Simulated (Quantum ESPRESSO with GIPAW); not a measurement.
# From 19F NMR to local structure in KY3F10

A crystal of composition KY3F10 (one database entry, not always the ambient form) has the 19F spectrum and parameters below, calculated by GIPAW (PBEsol; shifts against CFCl3, scatter of the reference line 7 ppm; spans on the shift scale).

Simulated spectrum: 19F MAS at 40 kHz, 20 T (801.6 MHz), lines broadened by 2 ppm; rigid lattice, with dipolar and J couplings left out. Its lines over 1.5 % of the strongest:

| δ (ppm) | area |
| --- | --- |
| 155.0 | 0.02 |
| 109.5 | 0.02 |
| 105.1 | 0.14 |
| 59.6 | 0.16 |
| 55.2 | 0.52 |
| 9.7 | 1.00 |
| 5.3 | 0.34 |
| -40.2 | 0.97 |
| -44.6 | 0.18 |
| -90.1 | 0.40 |
| -94.5 | 0.21 |
| -140.0 | 0.35 |
| -144.4 | 0.06 |
| -148.2 | 0.50 |
| -189.9 | 0.08 |
| -194.3 | 0.02 |
| -239.8 | 0.02 |

| line | δ_iso (ppm) | relative area | span (ppm) | skew |
| --- | --- | --- | --- | --- |
| A | 5.3 | 3 | 270.2 | 0.66 |
| B | -40.2 | 6 | 219.9 | 0.82 |
| C | -148.2 | 1 | 14.5 | -1.00 |

What coordination and symmetry does each F site have?

C: skew ±1 point to an axis of order three or more. The areas settle A, B and C, whose multiplicities are unique. F(3) lies on an axis of order three or more, which demands an axial or isotropic tensor. The structure behind these values (space group R3m; other structures could give like values):

| line | surroundings | neighbours | bonds (Å) | site symmetry |
| --- | --- | --- | --- | --- |
| A | bound to Y2 | 2 | 2.143 | m |
| B | bound to Y2K | 3 | 2.21 to 3.05 | 1 |
| C | bound to KY3 | 4 | 2.59 to 2.71 | 3m |

Wall times in the study that this comes from, which may hold more runs than are used here (PBEsol, KY3F10, 14 atoms, k-mesh 3×3×3, cutoff 55 Ry), all on 4 MPI ranks of Arm Neoverse V1, shared host:

| program | run | wall time |
| --- | --- | --- |
| Quantum ESPRESSO's pw.x | SCF | 70 s |
| Quantum ESPRESSO's gipaw.x | NMR shieldings | 9.2 min |

Each time is that of one step. Some steps read the files of earlier runs, which need not all be listed here.

[Hosts, paths, dates, database ids (printed as entryN), source tags and the programs' standing remarks are cut or masked in the printed files.]

[This study's Quantum ESPRESSO runs used a patched development version (8.0dev).]
